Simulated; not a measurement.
## Magnetic state of SmAl3Pd2 from several starts

Wanted: the moments of SmAl3Pd2 and the energy of each order that was tried.

Method: PBE with U = 6 eV on Sm f; plane-wave spin-polarised DFT, collinear, default PAW files, self-consistent single point.

In doubt: a part-filled 4f shell, where there is one, can sit in one of many states, so energies may not be the lowest and differences between runs may mislead.

## 1. Starting point

The structure is hexagonal, space group P6/mmm (No. 191). Conventional cell: a = 5.413 Å, b = 5.413 Å, c = 4.200 Å, α = 90.00°, β = 90.00°, γ = 120.00°. Nearest to Sm lie 6 Pd at 3.13 Å and 12 Al at 3.43 Å. Nearest to Al lie 4 Pd at 2.62 Å and 4 Al at 2.71 Å and 4 Sm at 3.43 Å. Nearest to Pd lie 6 Al at 2.62 Å and 3 Pd at 3.13 Å and 3 Sm at 3.13 Å. Farther neighbours are not listed.

## 2. Run 1 (ferro +)

A self-consistent run from these starting moments shows which magnetic state they lead to.

All moments start parallel, the simplest order.

Input file input.yaml:

```yaml
crystal:
  lattice:
    - [5.4131, 0.0, 0.0]
    - [-2.70655, 4.6878821132, 0.0]
    - [0.0, 0.0, 4.19971]
  atoms:
    - { symbol: Sm, position: [0.0, 0.0, 0.0], spin: 5.0 }
    - { symbol: Al, position: [0.5, 0.0, 0.5] }
    - { symbol: Al, position: [0.5, 0.5, 0.5] }
    - { symbol: Al, position: [0.0, 0.5, 0.5] }
    - { symbol: Pd, position: [0.3333333333, 0.6666666667, 0.0] }
    - { symbol: Pd, position: [0.6666666667, 0.3333333333, 0.0] }
magnetization:
  spin_polarized: true
kpoints:
  mp_grid: { grid: [8, 8, 10] }
hamiltonian:
  xc: pbe
  hubbard: { sites: [{ species: Sm, l: f, u_eff: 6.0 }] }
scf:
  occupations: { method: fermi_dirac, width: 0.15 }
checkpoint:
  write: ground.run
  compress: false
  write_wavefunctions: false
  write_every: 100000
output:
  write_density: true
  write_potential: true
  elf: true
  volumetric_format: npy
```

Started as:

```
$ dft run input.yaml --threads 4 --pin off --max-ram 8192MiB --backend cpu --events-out ev --progress --plain --runs-dir out
```

Numbers of over 12 decimals in the logs are rounded to 6 here.

The log of the run:

```text
Sm: projections on atomic orbitals take those of the free atom [Kr 4d10] 4f6 5s2 5p6 5d0 6s2, of charge +0.00 (hamiltonian.pseudopotentials.projection_atoms); the dataset's partial waves leave at most 1.0e-3 of an orbital's norm unspanned inside its sphere
Al: projections on atomic orbitals take those of the free atom [Ne] 3s2 3p1, of charge +0.00 (hamiltonian.pseudopotentials.projection_atoms); the dataset's partial waves leave at most 3.3e-8 of an orbital's norm unspanned inside its sphere
Pd: projections on atomic orbitals take those of the free atom [Ar 3d10] 4s2 4p6 4d10, of charge +0.00 (hamiltonian.pseudopotentials.projection_atoms); the dataset's partial waves leave at most 1.0e-5 of an orbital's norm unspanned inside its sphere
band count auto-derived: 41 (N_el = 61.0; filled up to band 31; 40 by the electrons, moments and atoms)
Engine: dft, aarch64-unknown-linux-gnu
Pseudopotentials: kind: paw
Pseudopotential: Sm, paw, valence charge 16, recommended cutoff 420 eV (normal), Sm.paw
Pseudopotential: Al, paw, valence charge 3, recommended cutoff 420 eV (normal), Al.paw
Pseudopotential: Pd, paw, valence charge 18, recommended cutoff 420 eV (normal), Pd.paw
Functional definition: PBE
  parameter kappa = 0.804
  parameter beta = 0.066725
  exchange = pbe_x(kappa = kappa, mu = beta*pi^2/3)
  correlation = pbe_c(beta = beta)
Crystal: 6 atoms, lattice volume = 106.572 Å³
Basis set: ecut = 420 eV, 2061 PW (Γ)
Bands: 45, of which v1, the nominal top of the filled ones, is band 31 counted from 1 (30 counted from 0)
Symmetry: 24 space group operations
Space group: P6/mmm (ITA 191), of the structure as read, at distance tolerance 4.7e-5 Å
Magnetic group: BNS 191.233 (UNI 1463), of the structure as read, at distance tolerance 4.7e-5 Å
k-points: 60 of 640
Non-local potential: Sm, projectors of the file, l = 0: 3, l = 1: 2, l = 2: 2, l = 3: 3
Non-local potential: Al, projectors of the file, l = 0: 2, l = 1: 2, l = 2: 1
Non-local potential: Pd, projectors of the file, l = 0: 2, l = 1: 2, l = 2: 2, l = 3: 1
PAW form: soft (Blöchl's): semilocal exchange-correlation on the pseudo side does not see the compensation charge
PAW one-centre angular grid: Sm, 590 points (default); XC on 64 Gauss nodes
PAW one-centre angular grid: Al, 110 points (default); XC on 64 Gauss nodes
PAW one-centre angular grid: Pd, 590 points (default); XC on 64 Gauss nodes
Initial density: superposition of atomic densities (chi_scale 0.1, normalization cell, long waves kept (reshape's long-wave potential 0.00 eV rms))
Initial wavefunctions: pseudopotential atomic-orbital guess
Functional: x = pbe(κ = 0.804, μ = 0.219515), c = pbe(β = 0.066725)
SCF iter   1: F=—  HF=-23838.189409 eV  |F-HF|=—  |Δ(HF+E_count)|=         —  Δρ=2.05e-1 (↑2.05e-1 ↓2.01e-1)  dr2=3.69e2  dr2_m=8.01e-2  M=5.661 μB ∫|m|=5.893 μB  β_m=0.30  ethr=3.10e-3  ⟨swp⟩=7.0  Hψ=22688  notcnv=0
preconditioner: auto → Kerker (q_TF=auto, 2.486 Å⁻¹)  [metal: Δε(μ)=0.011 eV  Ē_g=6.895 eV  σ=0.150 eV  W_gap=0.02  n_scr=26 (ndim 8)  ℏωp=21.9 eV  f_vac=0.000  D(μ)=5.10/eV (n_scr^D=44)]
spin=Collinear: Kerker preconditioning applied to the charge; magnetization (m = ρ↑ − ρ↓) channel mixes plain (no charge-response kernel on spin).
SCF iter   2: F=—  HF=-23806.564248 eV  |F-HF|=—  |Δ(HF+E_count)|=    3.16e1  Δρ=3.28e-2 (↑3.28e-2 ↓3.12e-2)  dr2=2.20e0  dr2_m=5.49e-2  M=5.117 μB ∫|m|=5.168 μB  β_m=0.29  ethr=3.10e-3  ⟨swp⟩=3.1  Hψ=14929  notcnv=0  defer=3
SCF iter   3: F=—  HF=-23806.252234 eV  |F-HF|=—  |Δ(HF+E_count)|=   3.12e-1  Δρ=1.93e-2 (↑1.93e-2 ↓1.84e-2)  dr2=7.04e-1  dr2_m=2.02e-2  M=5.125 μB ∫|m|=5.195 μB  β_m=0.57  ethr=3.10e-3  ⟨swp⟩=2.4  Hψ=9401  notcnv=0
SCF iter   4: F=—  HF=-23806.208961 eV  |F-HF|=—  |Δ(HF+E_count)|=   4.33e-2  Δρ=5.42e-3 (↑5.42e-3 ↓4.81e-3)  dr2=2.37e-1  dr2_m=3.02e-4  M=5.147 μB ∫|m|=5.256 μB  β_m=0.71  ethr=1.15e-3  ⟨swp⟩=2.1  Hψ=10665  notcnv=0
SCF iter   5: F=—  HF=-23806.192723 eV  |F-HF|=—  |Δ(HF+E_count)|=   1.62e-2  Δρ=1.70e-3 (↑1.70e-3 ↓1.44e-3)  dr2=2.67e-2  dr2_m=3.80e-4  M=5.168 μB ∫|m|=5.283 μB  β_m=0.84  ethr=3.88e-4  ⟨swp⟩=1.4  Hψ=5979  notcnv=0
SCF iter   6: F=—  HF=-23806.212369 eV  |F-HF|=—  |Δ(HF+E_count)|=   1.96e-2  Δρ=2.40e-3 (↑2.40e-3 ↓9.11e-4)  dr2=1.74e-2  dr2_m=1.22e-3  M=5.206 μB ∫|m|=5.321 μB  β_m=0.92  ethr=4.38e-5  ⟨swp⟩=2.0  Hψ=6934  notcnv=0
SCF iter   7: F=—  HF=-23806.237918 eV  |F-HF|=—  |Δ(HF+E_count)|=   2.55e-2  Δρ=9.04e-4 (↑9.04e-4 ↓8.29e-4)  dr2=9.59e-3  dr2_m=1.13e-5  M=5.248 μB ∫|m|=5.360 μB  β_m=0.91  ethr=2.85e-5  ⟨swp⟩=2.0  Hψ=9098  notcnv=0
SCF iter   8: F=—  HF=-23806.240020 eV  |F-HF|=—  |Δ(HF+E_count)|=   2.10e-3  Δρ=1.36e-3 (↑1.36e-3 ↓6.41e-4)  dr2=2.76e-3  dr2_m=4.30e-4  M=5.262 μB ∫|m|=5.370 μB  β_m=0.82  ethr=1.57e-5  ⟨swp⟩=2.0  Hψ=9292  notcnv=0
SCF iter   9: F=—  HF=-23806.240953 eV  |F-HF|=—  |Δ(HF+E_count)|=   9.33e-4  Δρ=1.62e-3 (↑1.62e-3 ↓4.05e-4)  dr2=6.48e-3  dr2_m=6.26e-4  M=5.262 μB ∫|m|=5.373 μB  β_m=0.60  ethr=4.53e-6  ⟨swp⟩=2.0  Hψ=9474  notcnv=0
SCF iter  10: F=—  HF=-23806.245433 eV  |F-HF|=—  |Δ(HF+E_count)|=   4.48e-3  Δρ=1.80e-4 (↑1.80e-4 ↓1.11e-4)  dr2=7.69e-5  dr2_m=2.48e-6  M=5.276 μB ∫|m|=5.383 μB  β_m=0.76  ethr=4.53e-6  ⟨swp⟩=2.2  Hψ=9422  notcnv=0
[...]
Symmetry: 12 space group operations
k-points: 80 of 640
Initial density: handed on by an earlier stage of this run
[...]
preconditioner: auto → Kerker (q_TF=auto, 2.486 Å⁻¹)  [metal: Δε(μ)=0.005 eV  Ē_g=10.253 eV  σ=0.150 eV  W_gap=0.01  n_scr=26 (ndim 8)  ℏωp=23.6 eV  f_vac=0.000  D(μ)=3.37/eV (n_scr^D=26)]
spin=Collinear: Kerker preconditioning applied to the charge; magnetization (m = ρ↑ − ρ↓) channel mixes plain (no charge-response kernel on spin).
[...]
SCF iter   6: F=—  HF=-23806.537826 eV  |F-HF|=—  |Δ(HF+E_count)|=   4.70e-6  Δρ=6.81e-5 (↑6.81e-5 ↓3.29e-5)  dr2=9.74e-6  dr2_m=1.13e-6  M=6.103 μB ∫|m|=6.189 μB  β_m=0.91  ethr=9.28e-8  ⟨swp⟩=2.1  Hψ=9830  notcnv=0  defer=3
SCF iter   7: F=—  HF=-23806.537828 eV  |F-HF|=—  |Δ(HF+E_count)|=   2.20e-6  Δρ=5.45e-5 (↑5.45e-5 ↓1.97e-5)  dr2=4.14e-6  dr2_m=6.40e-7  M=6.103 μB ∫|m|=6.189 μB  β_m=0.96  ethr=1.60e-8  ⟨swp⟩=2.1  Hψ=9690  notcnv=0  defer=3
SCF iter   8: F=—  HF=-23806.537830 eV  |F-HF|=—  |Δ(HF+E_count)|=   2.49e-6  Δρ=2.80e-5 (↑2.80e-5 ↓2.17e-5)  dr2=2.44e-6  dr2_m=9.01e-8  M=6.103 μB ∫|m|=6.189 μB  β_m=0.98  ethr=6.78e-9  ⟨swp⟩=2.1  Hψ=11206  notcnv=0  defer=3
SCF iter   9: F=—  HF=-23806.537835 eV  |F-HF|=—  |Δ(HF+E_count)|=   4.44e-6  Δρ=4.25e-5 (↑4.25e-5 ↓7.48e-6)  dr2=2.54e-6  dr2_m=4.16e-7  M=6.103 μB ∫|m|=6.189 μB  β_m=0.99  ethr=4.00e-9  ⟨swp⟩=2.0  Hψ=10781  notcnv=0  defer=3
SCF iter  10: F=-23806.537836 eV  HF=-23806.537836 eV  |F-HF|=8.03e-9  |Δ(HF+E_count)|=   8.81e-7  Δρ=4.53e-6 (↑4.53e-6 ↓2.28e-6)  dr2=3.02e-8  dr2_m=4.45e-9  M=6.103 μB ∫|m|=6.189 μB  ethr=1.64e-10  ⟨swp⟩=4.9  Hψ=26797  notcnv=0
SCF 1 converged in 10 iterations: F = -23806.537836 eV  dr2 = 3.02e-8
  greatest PAW one-centre occupation: 0.999 electrons in one spin orbital (limit 2), on the Pd atom at site 5 (counted from 0), in its partial waves of l = 0
Symmetry: 4 space group operations
k-points: 186 of 640
Initial density: read from a saved state, or passed on in memory by an earlier SCF of this step, an earlier step, the calling program or the single point that the run made first
Starting moments: Σ|m| = 5 μB on 1 of 6 sites; this step starts from the density that it was given
Initial wavefunctions: those read from a saved state, or passed on in memory by an earlier step or the calling program
iter 1 solved again at ethr=4.96e-11 eV; its pass at ethr=1.64e-6 eV (dr2=3.02e-8 eV) is discarded
SCF iter   1: F=—  HF=-23806.537836 eV  |F-HF|=—  |Δ(HF+E_count)|=         —  Δρ=4.54e-6 (↑4.54e-6 ↓2.28e-6)  dr2=3.02e-8  dr2_m=4.46e-9  M=6.103 μB ∫|m|=6.189 μB  ethr=4.96e-11  ⟨swp⟩=1.0  Hψ=80865  notcnv=0
preconditioner: auto → Kerker (q_TF=auto, 2.486 Å⁻¹)  [metal: Δε(μ)=0.003 eV  Ē_g=10.314 eV  σ=0.150 eV  W_gap=0.01  n_scr=26 (ndim 8)  ℏωp=23.6 eV  f_vac=0.000  D(μ)=3.37/eV (n_scr^D=26)]
spin=Collinear: Kerker preconditioning applied to the charge; magnetization (m = ρ↑ − ρ↓) channel mixes plain (no charge-response kernel on spin).
SCF iter   2: F=—  HF=-23806.537668 eV  |F-HF|=—  |Δ(HF+E_count)|=   1.68e-4  Δρ=6.42e-4 (↑6.42e-4 ↓1.46e-4)  dr2=6.17e-4  dr2_m=9.27e-5  M=6.098 μB ∫|m|=6.184 μB  ethr=1.64e-6  ⟨swp⟩=1.4  Hψ=58920  notcnv=0
SCF iter   3: F=—  HF=-23806.537672 eV  |F-HF|=—  |Δ(HF+E_count)|=   4.65e-6  Δρ=2.32e-4 (↑2.32e-4 ↓4.55e-5)  dr2=8.26e-5  dr2_m=9.81e-6  M=6.105 μB ∫|m|=6.190 μB  ethr=1.64e-6  ⟨swp⟩=1.9  Hψ=37358  notcnv=0
SCF iter   4: F=—  HF=-23806.537802 eV  |F-HF|=—  |Δ(HF+E_count)|=   1.29e-4  Δρ=3.94e-5 (↑3.94e-5 ↓1.11e-5)  dr2=3.98e-6  dr2_m=3.48e-7  M=6.103 μB ∫|m|=6.189 μB  ethr=2.41e-7  ⟨swp⟩=1.3  Hψ=35184  notcnv=0
an SCF along what the orbitals of the run's state read of its open shells (or to have them read: on a GPU, or by another smearing), with 20 of the crystal's symmetry operations given up (186 k-points in place of 60), reached no lower state that the run goes on to. This is no proof of a minimum
SCF converged after 50 iterations (40 of them in the search for the orbital order of the open f shells)
Magnetization: 6.1028 μB (33.5514 up, 27.4486 down)
Absolute magnetization: 6.1924 μB (∫|ρ↑−ρ↓|, with the PAW one-centre terms)
Spin contamination: 0.2039 ħ² per cell (⟨S²⟩ above its minimum at these occupations)
Per-site moments (μB) at R_I (Å): [(5.811201, 1.289168), (-0.000613772, 1.079710), (-0.000613772, 1.079710), (-0.000613772, 1.079710), (-0.00328662, 1.079710), (-0.00328662, 1.079710)]
Free energy (F): -23806.537836 eV
Harris-Foulkes:  -23806.537836 eV  (|F-HF|=8.03e-9)
Internal energy: -23806.292297 eV  (E = F + TS)
E sigma→0 (E₀):  -23806.415066 eV
Entropy (-TS):   -0.245539 eV (-40.923 meV/atom)
Fermi energy:    12.785763 eV
--- Per-component energies (eV) ---
  E_band       = -462.662852
  E_kinetic    = 1437.177982
  E_local      = -7281.092251  (includes V_loc(G=0)·N_el)
  E_nonlocal   = 872.866798
  E_hartree    = 3062.710585
  E_xc         = -635.805419
  E_vxc        = -706.766693  (∫ρ·V_xc dr)
  E_hubbard    = 0.375643  (on-site DFT+U / exact-exchange correction)
  E_vhub       = -16.975628  (the Hubbard potential's part of the band-sum identity)
  E_paw        = -15133.784476  (= ΣΔE_a)
  E_vpaw       = -893.296401  (= ΣTr[D̂ρ^β])
  E_aug_tail   = 0.000404  (compensation charges beyond the density's cutoff)
  E_ewald      = -6128.741563
  E_smearing   = -0.245539  (= −TS)
  E_closure    = 0.000000  (closes the sum)
  Σ components = -23806.537836   (vs F -23806.537836, Δ=0.00e0)
--- Band table (eV; the first three rows and the last of 160) ---
  k-point 0 ↑: bands = [... 27 lower, 11.2122, 11.4743, 11.8024, 11.8024, 12.3169, 12.4710, 12.7624, 12.8764, ... 10 higher]
  k-point 1 ↑: bands = [... 27 lower, 11.2442, 11.2442, 11.8053, 11.8053, 11.8496, 12.6313, 12.8386, 12.8386, ... 10 higher]
  k-point 2 ↑: bands = [... 27 lower, 11.3258, 11.3258, 11.7265, 11.8174, 11.8174, 12.2175, 12.7321, 12.7321, ... 10 higher]
  k-point 79 ↓: bands = [... 27 lower, 13.4889, 13.6458, 14.1384, 17.2215, 17.3729, 17.4540, 17.7044, 17.9676, ... 10 higher]
Occupation matrices written to <dir>
```

The job ended after 3.7 min (4 threads of Arm Neoverse V2, shared host; peak memory 4.3 GiB).

The column dr2 measures how far the density is from self-consistency, as an energy; F and HF (Harris–Foulkes) agree once it is small.

Site moment by atom:

```csv
atom,site moment (μB)
Sm1,5.81
Al2,0.00
Al3,0.00
Al4,0.00
Pd5,0.00
Pd6,0.00
```

The run ends ferromagnetic, with moments up to 5.81 μB.

Spin density in the ab plane at fractional z = 0.000, with atoms of Sm and Pd within 0.2 Å of it.

Values in e/Å³, 14 rows by 15 columns, each cell a mean:
```
 7  2  0  0  0  0  0  0  0  0  0  0  0  2  8
 1  0  0  0  0  0  0  0  0  0  0  0  0  1  2
 0  0  0  0  0  0  0  0  0  0  0  0  0  0  0
 0  0  0  0  0  0  0  0  0  0  0  0  0  0  0
 0  0  0  0  0  0  0  0  0  0  0  0  0  0  0
 0  0  0  0  0  0  0  0  0  0  0  0  0  0  0
 0  0  0  0  0  0  0  0  0  0  0  0  0  0  0
 0  0  0  0  0  0  0  0  0  0  0  0  0  0  0
 0  0  0  0  0  0  0  0  0  0  0  0  0  0  0
 0  0  0  0  0  0  0  0  0  0  0  0  0  0  0
 0  0  0  0  0  0  0  0  0  0  0  0  0  0  0
 0  1  0  0  0  0  0  0  0  0  0  0  0  0  0
 4  4  1  0  0  0  0  0  0  0  0  0  0  0  1
11  5  1  0  0  0  0  0  0  0  0  0  0  1  7
```
Columns run along a (5.4 Å), rows up along b (5.4 Å). Atoms in or near the plane, at fractional coordinates: Sm at (0.00, 0.00), Pd at (0.33, 0.67), Pd at (0.67, 0.33).

Valence density in the ab plane at fractional z = 0.000, with atoms of Sm and Pd within 0.2 Å of it. It is the smooth field of the valence electrons, not physical close to the nuclei.

Ten even steps from '0' (0 e/Å³) to '9' (13 e/Å³), each cell a mean:
```
520000000000036
100000000000022
000002310000000
000158720000000
000489610000000
001476200000000
000221000000000
000000000144200
000000002797200
000000004995100
000000014641000
111000001100000
441000000000002
741000000000025
```
Columns run along a (5.4 Å), rows up along b (5.4 Å). Atoms in or near the plane, at fractional coordinates: Sm at (0.00, 0.00), Pd at (0.33, 0.67), Pd at (0.67, 0.33).

ELF in the ab plane at fractional z = 0.000, with atoms of Sm and Pd within 0.2 Å of it. It is the smooth field of the valence electrons, not physical close to the nuclei.

Ten even steps from '0' (0.01) to '9' (0.78), each cell a mean:
```
497212222213882
972123333214999
412346654212688
123565663211221
224643652221111
224656532223322
224665222245432
223432223566632
222222225645632
111112246446422
355211356665321
999622345543226
679711222221279
059412222211594
```
Columns run along a (5.4 Å), rows up along b (5.4 Å). Atoms in or near the plane, at fractional coordinates: Sm at (0.00, 0.00), Pd at (0.33, 0.67), Pd at (0.67, 0.33).

(Continued in part 2 of 2.)

[Logs and program files are shortened in this print: banners, set-up blocks, solver, clock and traceback lines can be left out without a mark of their own.]

[Logs are printed without paths, hosts, clocks, repeated set-up lines and the standing remarks that a program may print on its own settings, such as how far it seeks lower states.]

[Hosts, paths, dates, database ids (printed as entryN), source tags and the programs' standing remarks are cut or masked in the printed files.]

[Where a cell is said to come from a database of computed structures, the database is the Materials Project.]
